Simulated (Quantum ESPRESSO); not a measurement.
# NaNO3 (R32): third-order response, part 2 of 3

Wanted: vibrational spectra of NaNO3 (R32) from linear and non-linear response.

Quantum ESPRESSO 8.0 development, patched; DFT LDA, scalar-relativistic, plane waves, PseudoDojo norm-conserving pseudopotentials.

So far. Step 2 (A probe with smearing): A gap of 2.7 eV opens on this mesh, so the crystal is taken as an insulator; the start stands at -3.7 GPa. Step 4 (Self-consistent run for the response): The cell stands at -0.0060 GPa, close enough for phonons. The relaxed cell has a = 4.944, c = 8.290 Å (conventional setting).

**5. Linear response at Γ**

At q = 0 one unit cell holds all displacements; symmetry groups them into irreducible representations that are solved one by one. The response to a field gives ε∞ and the Born charges, which polar modes need. Third-order response adds the Raman tensors.

File ph.in:

```
phonons
 &inputph
    prefix='x',
    outdir='./tmp',
    fildyn='g.dyn',
    tr2_ph=1.0d-18,
    epsil=.true.,
    lraman=.true.,
    elop=.true.,
 /
0.000000000000 0.000000000000 0.000000000000
```

On the command line:

```bash
$ OMP_NUM_THREADS=1 mpirun -n 8 ph.x -nk 8 -in ph.in > ph.out
```

The log of the run:

```text
[banners, grids, parts of the stress and lines that vanish by symmetry left out]
[banner, memory and clock lines left out]
Program PHONON v.8.0dev

[...]
(   1q-points):
[...]
Exchange-correlation= PW
                           (   1   4   0   0   0   0   0)
[...]
kinetic-energy cut-off    =      88.0000  Ry
     charge density cut-off    =     352.0000  Ry
     convergence threshold     =      1.0E-18
[...]
Exchange-correlation= PW
                           (   1   4   0   0   0   0   0)
[...]
q = (   0.0000000   0.0000000   0.0000000 )
      7 Sym.Ops. (with q -> -q+G )
     G cutoff =  502.5998  (  44023 G-vectors)     FFT grid: ( 45, 45, 45)
     number of k points=    32
[...]
Mode symmetry, D_3 (32)    point group:
[...]
Dielectric constant
[...]
End of electric fields calculation
          Dielectric constant in cartesian axis
          (       2.621365862       0.000000000       0.000000000 )
          (       0.000000000       2.621365862      -0.000000000 )
          (       0.000000000      -0.000000000       1.923792807 )
          Effective charges (d Force / dE) in cartesian axis without acoustic sum rule applied (asr)
           atom    1  Na    Mean Z*:        1.13188
      Ex  (        1.17746       -0.00000        0.00000 )
      Ey  (       -0.00000        1.17746       -0.00000 )
      Ez  (       -0.00000       -0.00000        1.04071 )
           atom    2  N     Mean Z*:        1.99161
      Ex  (        2.92735        0.00000       -0.00000 )
      Ey  (        0.00000        2.92735       -0.00000 )
      Ez  (        0.00000       -0.00000        0.12011 )
           atom    3  O     Mean Z*:       -1.04117
      Ex  (       -1.05364        0.54497        0.03435 )
      Ey  (        0.54497       -1.68292        0.01983 )
      Ez  (       -0.02735       -0.01579       -0.38695 )
           atom    4  O     Mean Z*:       -1.04117
      Ex  (       -1.05364       -0.54497       -0.03435 )
      Ey  (       -0.54497       -1.68292        0.01983 )
      Ez  (        0.02735       -0.01579       -0.38695 )
           atom    5  O     Mean Z*:       -1.04117
      Ex  (       -1.99755       -0.00000       -0.00000 )
      Ey  (        0.00000       -0.73900       -0.03966 )
      Ez  (       -0.00000        0.03159       -0.38695 )
          Effective charges Sum: Mean:       -0.00002
[...]
Effective charges (d Force / dE) in cartesian axis with asr applied:
           atom    1  Na    Mean Z*:        1.13188
[...]
atom    2  N     Mean Z*:        1.99161
[...]
atom    3  O     Mean Z*:       -1.04116
[...]
atom    4  O     Mean Z*:       -1.04116
[...]
atom    5  O     Mean Z*:       -1.04116
[...]
Dielectric constant from finite-differences
          (       2.621482508      -0.000000000       0.000000000 )
          (      -0.000000000       2.621482508      -0.000000000 )
          (      -0.000000000      -0.000000000       1.923803912 )
[...]
(       2.678669945       0.000000000      -0.000000000 )
          (      -0.000000000      -2.678669944       0.000000002 )
          (      -0.000000000       0.000000002       0.000000000 )
          (       0.000000000      -2.678669944       0.000000002 )
          (      -2.678669944       0.000000000       0.000000000 )
          (       0.000000002       0.000000000       0.000000000 )
          (       0.000000000       0.000000002       0.000000000 )
          (       0.000000002       0.000000000       0.000000000 )
[...]
(       0.105748309      -0.000000000      -0.000000000 )
          (       0.005175303      -0.000000000       0.000000000 )
          (      -0.000000000       0.088057124       0.297973167 )
          (       0.088057124       0.000000000      -0.000000000 )
          (       0.297973167      -0.000000000      -0.000000000 )
[...]
Representation #   1 mode #   1
[...]
End of self-consistent calculation
     Convergence has been achieved
     Representation #   2 mode #   2
[...]
End of self-consistent calculation
     Convergence has been achieved
     Representation #   3 mode #   3
[...]
End of self-consistent calculation
     Convergence has been achieved
     Representation #   4 mode #   4
[...]
End of self-consistent calculation
     Convergence has been achieved
     Representation #   5 mode #   5
[...]
Convergence has been achieved
     Representation #   6 modes #   6   7
[...]
Convergence has been achieved
     Representation #   7 modes #   8   9
[...]
Convergence has been achieved
     Representation #   8 modes #  10  11
[...]
Convergence has been achieved
     Representation #   9 modes #  12  13
[...]
End of self-consistent calculation
     Convergence has been achieved
     Representation #  10 modes #  14  15
[...]
End of self-consistent calculation
     Convergence has been achieved
[...]
Dielectric constant in cartesian axis
          (       2.621365862       0.000000000       0.000000000 )
          (       0.000000000       2.621365862      -0.000000000 )
          (       0.000000000      -0.000000000       1.923792807 )
          Effective charges (d Force / dE) in cartesian axis without acoustic sum rule applied (asr)
           atom    1  Na    Mean Z*:        1.13188
      Ex  (        1.17746       -0.00000        0.00000 )
      Ey  (       -0.00000        1.17746       -0.00000 )
      Ez  (       -0.00000       -0.00000        1.04071 )
           atom    2  N     Mean Z*:        1.99161
      Ex  (        2.92735        0.00000       -0.00000 )
      Ey  (        0.00000        2.92735       -0.00000 )
      Ez  (        0.00000       -0.00000        0.12011 )
           atom    3  O     Mean Z*:       -1.04117
      Ex  (       -1.05364        0.54497        0.03435 )
      Ey  (        0.54497       -1.68292        0.01983 )
      Ez  (       -0.02735       -0.01579       -0.38695 )
           atom    4  O     Mean Z*:       -1.04117
      Ex  (       -1.05364       -0.54497       -0.03435 )
      Ey  (       -0.54497       -1.68292        0.01983 )
      Ez  (        0.02735       -0.01579       -0.38695 )
           atom    5  O     Mean Z*:       -1.04117
      Ex  (       -1.99755       -0.00000       -0.00000 )
      Ey  (        0.00000       -0.73900       -0.03966 )
      Ez  (       -0.00000        0.03159       -0.38695 )
          Effective charges Sum: Mean:       -0.00002
[...]
Effective charges (d Force / dE) in cartesian axis with asr applied:
           atom    1  Na    Mean Z*:        1.13188
[...]
atom    2  N     Mean Z*:        1.99161
[...]
atom    3  O     Mean Z*:       -1.04116
[...]
atom    4  O     Mean Z*:       -1.04116
[...]
atom    5  O     Mean Z*:       -1.04116
[...]
q = (    0.000000000   0.000000000   0.000000000 )
[...]
freq (    1) =       0.194952 [THz] =       6.502884 [cm-1]
     freq (    2) =       0.325422 [THz] =      10.854913 [cm-1]
     freq (    3) =       0.325422 [THz] =      10.854913 [cm-1]
     freq (    4) =       0.456084 [THz] =      15.213334 [cm-1]
     freq (    5) =       4.780619 [THz] =     159.464295 [cm-1]
     freq (    6) =       4.780619 [THz] =     159.464295 [cm-1]
     freq (    7) =       7.369869 [THz] =     245.832352 [cm-1]
     freq (    8) =       7.795535 [THz] =     260.031048 [cm-1]
     freq (    9) =       7.795535 [THz] =     260.031048 [cm-1]
     freq (   10) =      21.792293 [THz] =     726.912648 [cm-1]
     freq (   11) =      21.792293 [THz] =     726.912648 [cm-1]
     freq (   12) =      24.608598 [THz] =     820.854477 [cm-1]
     freq (   13) =      33.045889 [THz] =    1102.292212 [cm-1]
     freq (   14) =      41.397993 [THz] =    1380.888392 [cm-1]
     freq (   15) =      41.397993 [THz] =    1380.888392 [cm-1]
[...]
Mode symmetry, D_3 (32)    point group:
     freq (   1-   1) =          6.5  [cm-1]   --> A_2             I
     freq (   2-   3) =         10.9  [cm-1]   --> E               I+R
     freq (   4-   4) =         15.2  [cm-1]   --> A_2             I
     freq (   5-   6) =        159.5  [cm-1]   --> E               I+R
     freq (   7-   7) =        245.8  [cm-1]   --> A_2             I
     freq (   8-   9) =        260.0  [cm-1]   --> E               I+R
     freq (  10-  11) =        726.9  [cm-1]   --> E               I+R
     freq (  12-  12) =        820.9  [cm-1]   --> A_2             I
     freq (  13-  13) =       1102.3  [cm-1]   --> A_1             R
     freq (  14-  15) =       1380.9  [cm-1]   --> E               I+R
```

The job ended after 12 min (8 MPI ranks of Arm Neoverse V2, shared host; 1.6 h of CPU time).

This step gave:

```yaml
miss_of_the_charge_sum_rule: 3.00e-5 e
largest_acoustic_frequency_at_the_zone_centre_before_the_sum_rule: 10.85 cm⁻¹
highest_optical_zone_centre_mode_no_lo_to_term: 1381 cm⁻¹
lowest_optical_zone_centre_mode: 15.21 cm⁻¹
mean_high_frequency_dielectric_constant: 2.389
largest_born_charge_in_size_third_of_the_trace: 1.992 e
```

Born charge (rows field, columns displacement), before the sum rule (e), principal values of the symmetric part by kind of site:

| atom | atoms with these values | low | middle | high | mean |
| --- | --- | --- | --- | --- | --- |
| Na1 | 1 | 1.04 | 1.18 | 1.18 | 1.13 |
| N2 | 1 | 0.12 | 2.93 | 2.93 | 1.99 |
| O3 | 3 | -2.00 | -0.74 | -0.39 | -1.04 |

In full for O3:

```
-1.05  0.55  0.03
 0.55 -1.68  0.02
-0.03 -0.02 -0.39
```

High-frequency dielectric tensor:

```
2.62 0.00 0.00
0.00 2.62 0.00
0.00 0.00 1.92
```

The acoustic modes at Γ come out as far as 10.8 cm⁻¹ from zero, where they should vanish, a sizeable error of basis and grid; the Born charges miss their sum rule by 3.0e-5 e, which is good.

**6. Zone-centre analysis**

A rigid shift of the crystal must cost nothing, but grids and finite bases break this; the acoustic sum rule is imposed before the matrix is diagonalised again. With Born charges the intensities follow, and the static dielectric tensor.

File dynmat.in:

```
 &input
    fildyn='g.dyn',
    asr='crystal',
    fileig='dynmat.eig',
    lperm=.true.,
 /
```

On the command line:

```bash
$ dynmat.x -in dynmat.in > dynmat.out
```

The log of the run:

```text
[banner, memory and clock lines left out]
Program DYNMAT v.8.0dev

     Reading Dynamical Matrix from file g.dyn
     ...Force constants read
     ...epsilon and Z* read
     ...Raman cross sections read
     Acoustic Sum Rule: || Z*(ASR) - Z*(orig)|| =    1.686669E-05
     Acoustic Sum Rule: ||dyn(ASR) - dyn(orig)||=    7.165819E-04
     A direction for q was not specified:TO-LO splitting will be absent

     Polarizability (A^3 units)
     multiply by 0.683552 for Clausius-Mossotti correction (not under assume_isolated = 'mt')
         7.548098    0.000000    0.000000
         0.000000    7.548098   -0.000000
         0.000000   -0.000000    4.300620

     IR activities are in (D/A)^2/amu units
     Raman activities are in A^4/amu units
     multiply Raman by 0.218316 for Clausius-Mossotti correction (not under assume_isolated = 'mt')

# mode   [cm-1]    [THz]      IR          Raman   depol.fact
    1     -0.00   -0.0000    0.0000         0.0000    0.7500
    2      0.00    0.0000    0.0000         0.0000    0.7500
    3      0.00    0.0000    0.0000         0.0000    0.7500
    4     14.61    0.4381    0.3130         0.0000    0.7500
    5    159.55    4.7832    1.1119         9.0186    0.7500
    6    159.55    4.7832    1.1119         9.0186    0.7500
    7    245.89    7.3716    1.1643         0.0000    0.7500
    8    260.10    7.7977    1.0626         5.6368    0.7500
    9    260.10    7.7977    1.0626         5.6368    0.7500
   10    726.91   21.7923    0.0559         3.9102    0.7500
   11    726.91   21.7923    0.0559         3.9102    0.7500
   12    820.85   24.6086    0.2854         0.0000    0.7500
   13   1102.29   33.0459    0.0000       124.1950    0.0335
   14   1380.89   41.3980   23.0915        15.3877    0.7500
   15   1380.89   41.3980   23.0915        15.3877    0.7500

Electronic dielectric permittivity tensor (relative, adimensional)
         2.621366    0.000000    0.000000
         0.000000    2.621366   -0.000000
         0.000000   -0.000000    1.923793

 ... with zone-center polar mode contributions
         5.231766    0.000000    0.000000
         0.000000    5.231766    0.000010
         0.000000    0.000010   56.078472

=       7.797676 [THz] =     260.102489 [cm-1]
[end of the log left out, with the tail of the file of modes that dynmat.x writes under the same name]
```

Wall time 0.47 s (1 thread).

Read from the output:

| Quantity | Value |
| --- | --- |
| lowest optical zone-centre mode | 14.61 cm⁻¹ |

Unit eigenvectors of the mass-weighted matrix after the sum rule; no LO-TO term. Modes at Γ, with each element's share of the kinetic energy:

```
mode  frequency (cm⁻¹)  symmetry  Na %  N %  O %
   1               0.0  acoustic    27   16   56
   2               0.0  acoustic    27   16   56
   3               0.0  acoustic    27   16   56
   4              14.6        A2    18    1   81
   5             159.6         E    30    2   68
   6             159.6         E    30    2   68
   7             245.9        A2    55    6   39
   8             260.1         E    42    4   54
   9             260.1         E    42    4   54
  10             726.9         E     0    8   92
  11             726.9         E     0    8   92
  12             820.8        A2     0   77   23
  13            1102.3        A1     0    0  100
  14            1380.9         E     0   70   30
  15            1380.9         E     0   70   30
```

Displacements in mode 4 (14.6 cm⁻¹), the largest set to 1:
```
Na1  0.00  0.00 -0.71
N2   0.00  0.00  0.22
O3  -0.87 -0.50  0.27
O4   0.87 -0.50  0.27
O5   0.00  1.00  0.27
```

Displacements in mode 12 (820.8 cm⁻¹), the largest set to 1:
```
Na1  0.00  0.00  0.01
N2   0.00  0.00  1.00
O3  -0.02 -0.01 -0.30
O4   0.02 -0.01 -0.30
O5   0.00  0.02 -0.30
```

Degenerate modes summed, no LO-TO term. Lines of the infrared spectrum (strongest = 100):

```
position (cm⁻¹)  lines merged  label  IR intensity, relative
             15             1     A2                     0.7
            160             2      E                     4.8
            246             1     A2                     2.5
            260             2      E                     4.6
            727             2      E                     0.2
            821             1     A2                     0.6
           1102             1     A1                     0.0
           1381             2      E                     100
```

Degenerate modes summed. Lines of the Raman spectrum (strongest = 100):

```csv
position (cm⁻¹),lines merged,label,"Raman activity, relative"
15,1,A2,0.0
160,2,E,15
246,1,A2,0.0
260,2,E,9.1
727,2,E,6.3
821,1,A2,0.0
1102,1,A1,100
1381,2,E,25
```

The rule also moves an optical mode by 0.6 cm⁻¹.

**7. Sum rules set otherwise (asr no)**

Without the rule the raw error of the acoustic modes shows.

File dynmat.in:

```
 &input
    fildyn='g.dyn',
    asr='no',
    fileig='dynmat.eig',
    lperm=.true.,
 /
```

On the command line:

```bash
$ dynmat.x -in dynmat.in > dynmat.out
```

The log of the run:

```text
[banner, memory and clock lines left out]
Program DYNMAT v.8.0dev

     Reading Dynamical Matrix from file g.dyn
     ...Force constants read
     ...epsilon and Z* read
     ...Raman cross sections read
     A direction for q was not specified:TO-LO splitting will be absent

     Polarizability (A^3 units)
     multiply by 0.683552 for Clausius-Mossotti correction (not under assume_isolated = 'mt')
         7.548098    0.000000    0.000000
         0.000000    7.548098   -0.000000
         0.000000   -0.000000    4.300620

     IR activities are in (D/A)^2/amu units
     Raman activities are in A^4/amu units
     multiply Raman by 0.218316 for Clausius-Mossotti correction (not under assume_isolated = 'mt')

# mode   [cm-1]    [THz]      IR          Raman   depol.fact
    1      6.50    0.1949    0.0486         0.0000    0.7500
    2     10.85    0.3254    0.0001         0.0001    0.7500
    3     10.86    0.3254    0.0001         0.0001    0.7500
    4     15.21    0.4561    0.2648         0.0000    0.7500
    5    159.46    4.7806    1.1135         9.0076    0.7500
    6    159.46    4.7806    1.1135         9.0076    0.7500
    7    245.83    7.3699    1.1640         0.0000    0.7500
    8    260.03    7.7955    1.0609         5.6476    0.7500
    9    260.03    7.7955    1.0609         5.6476    0.7500
   10    726.91   21.7923    0.0559         3.9102    0.7500
   11    726.91   21.7923    0.0559         3.9102    0.7500
   12    820.85   24.6086    0.2854         0.0000    0.7500
   13   1102.29   33.0459    0.0000       124.1950    0.0335
   14   1380.89   41.3980   23.0916        15.3877    0.7500
   15   1380.89   41.3980   23.0916        15.3877    0.7500

Electronic dielectric permittivity tensor (relative, adimensional)
         2.621366    0.000000    0.000000
         0.000000    2.621366   -0.000000
         0.000000   -0.000000    1.923793

 ... with zone-center polar mode contributions
         5.235126    0.000000   -0.000000
         0.000000    5.235126    0.000025
        -0.000000    0.000025   44.351628

[end of the log left out, with the tail of the file of modes that dynmat.x writes under the same name]
```

It took 0.46 s on 1 thread.

This step gave:

```
largest acoustic frequency at the zone centre before the sum rule : 10.86 cm⁻¹
lowest optical zone-centre mode                                   : 15.21 cm⁻¹
mean static dielectric constant                                   : 18.27
```

Zone-centre frequencies as printed; negative means imaginary. Modes:

```csv
mode,frequency (cm⁻¹)
1,6.5
2,10.85
3,10.86
4,15.21
5,159.5
6,159.5
7,245.8
8,260
9,260
10,726.9
11,726.9
12,820.9
13,1102
14,1381
15,1381
```

Against the first rule no mode moves by more than 10.9 cm⁻¹.

**8. Sum rules set otherwise: a sum rule for molecules or wires on a crystal**

This rule also removes rotations, which suits molecules and not a crystal; it is tried to see the harm.

File dynmat.in:

```
 &input
    fildyn='g.dyn',
    asr='zero-dim',
    fileig='dynmat.eig',
    lperm=.true.,
 /
```

On the command line:

```bash
$ dynmat.x -in dynmat.in > dynmat.out
```

The log of the run:

```text
[banner, memory and clock lines left out]
Program DYNMAT v.8.0dev

     Reading Dynamical Matrix from file g.dyn
     ...Force constants read
     ...epsilon and Z* read
     ...Raman cross sections read
     Warning: this looks like a crystal, not a molecule in a box: use asr = 'crystal'
     Acoustic Sum Rule: || Z*(ASR) - Z*(orig)|| =    6.065235E-02
     Acoustic Sum Rule: ||dyn(ASR) - dyn(orig)||=    1.623756E-01
     Message from routine dynmat:
     WARNING: the charges keep any dipole. Ignore the strengths of the modes set to zero; with q typed a rigid rotation may get a frequency
     A direction for q was not specified:TO-LO splitting will be absent

     Polarizability (A^3 units)
     multiply by 0.683552 for Clausius-Mossotti correction (not under assume_isolated = 'mt')
         7.548098    0.000000    0.000000
         0.000000    7.548098   -0.000000
         0.000000   -0.000000    4.300620

     IR activities are in (D/A)^2/amu units
     Raman activities are in A^4/amu units
     multiply Raman by 0.218316 for Clausius-Mossotti correction (not under assume_isolated = 'mt')

# mode   [cm-1]    [THz]      IR          Raman   depol.fact
    1     -0.00   -0.0000    1.2008         1.2538    0.7500
    2     -0.00   -0.0000    0.0098         0.0103    0.7500
    3     -0.00   -0.0000    0.4028         0.4204    0.7500
    4     -0.00   -0.0000    1.1493         1.2000    0.7500
    5      0.00    0.0000    0.1486         0.1552    0.7500
    6      0.00    0.0000    0.4651         0.4857    0.7500
    7    211.49    6.3402    0.2716        12.9333    0.7500
    8    211.49    6.3402    0.2716        12.9333    0.7500
    9    213.61    6.4038    1.4765         0.0000    0.7500
   10    726.86   21.7906    0.0574         3.9263    0.7500
   11    726.86   21.7906    0.0574         3.9263    0.7500
   12    820.49   24.5977    0.2819         0.0000    0.7500
   13   1102.29   33.0459    0.0000       124.1950    0.0335
   14   1380.11   41.3745   23.3040        15.3309    0.7500
   15   1380.11   41.3745   23.3040        15.3309    0.7500

Electronic dielectric permittivity tensor (relative, adimensional)
         2.621366    0.000000    0.000000
         0.000000    2.621366   -0.000000
         0.000000   -0.000000    1.923793

 ... with zone-center polar mode contributions
         3.292761    0.000000    0.000000
         0.000000    3.292761    0.000000
         0.000000    0.000000    3.118794

[end of the log left out, with the tail of the file of modes that dynmat.x writes under the same name]
```

Run time: 0.46 s. Hardware: 1 thread.

The run ended normally, but on settings that are not sound.

The fault: a sum rule for molecules or wires on a crystal; 3 optical modes are projected out to zero frequency, as if they were rotations.

For a crystal the rule has to be 'simple' or 'crystal'.

Zone-centre frequencies as printed; negative means imaginary. Modes:

```csv
mode,frequency (cm⁻¹)
1,0
2,0
3,0
4,0
5,0
6,0
7,211.5
8,211.5
9,213.6
10,726.9
11,726.9
12,820.5
13,1102
14,1380
15,1380
```

(Part 2 of 3 ends here.)

[Host names and launcher messages were left out of these logs when they were recorded.]

[Logs are printed without paths, hosts, clocks, repeated set-up lines and the standing remarks that a program may print on its own settings, such as how far it seeks lower states.]

[Hosts, paths, dates, database ids (printed as entryN), source tags and the programs' standing remarks are cut or masked in the printed files.]
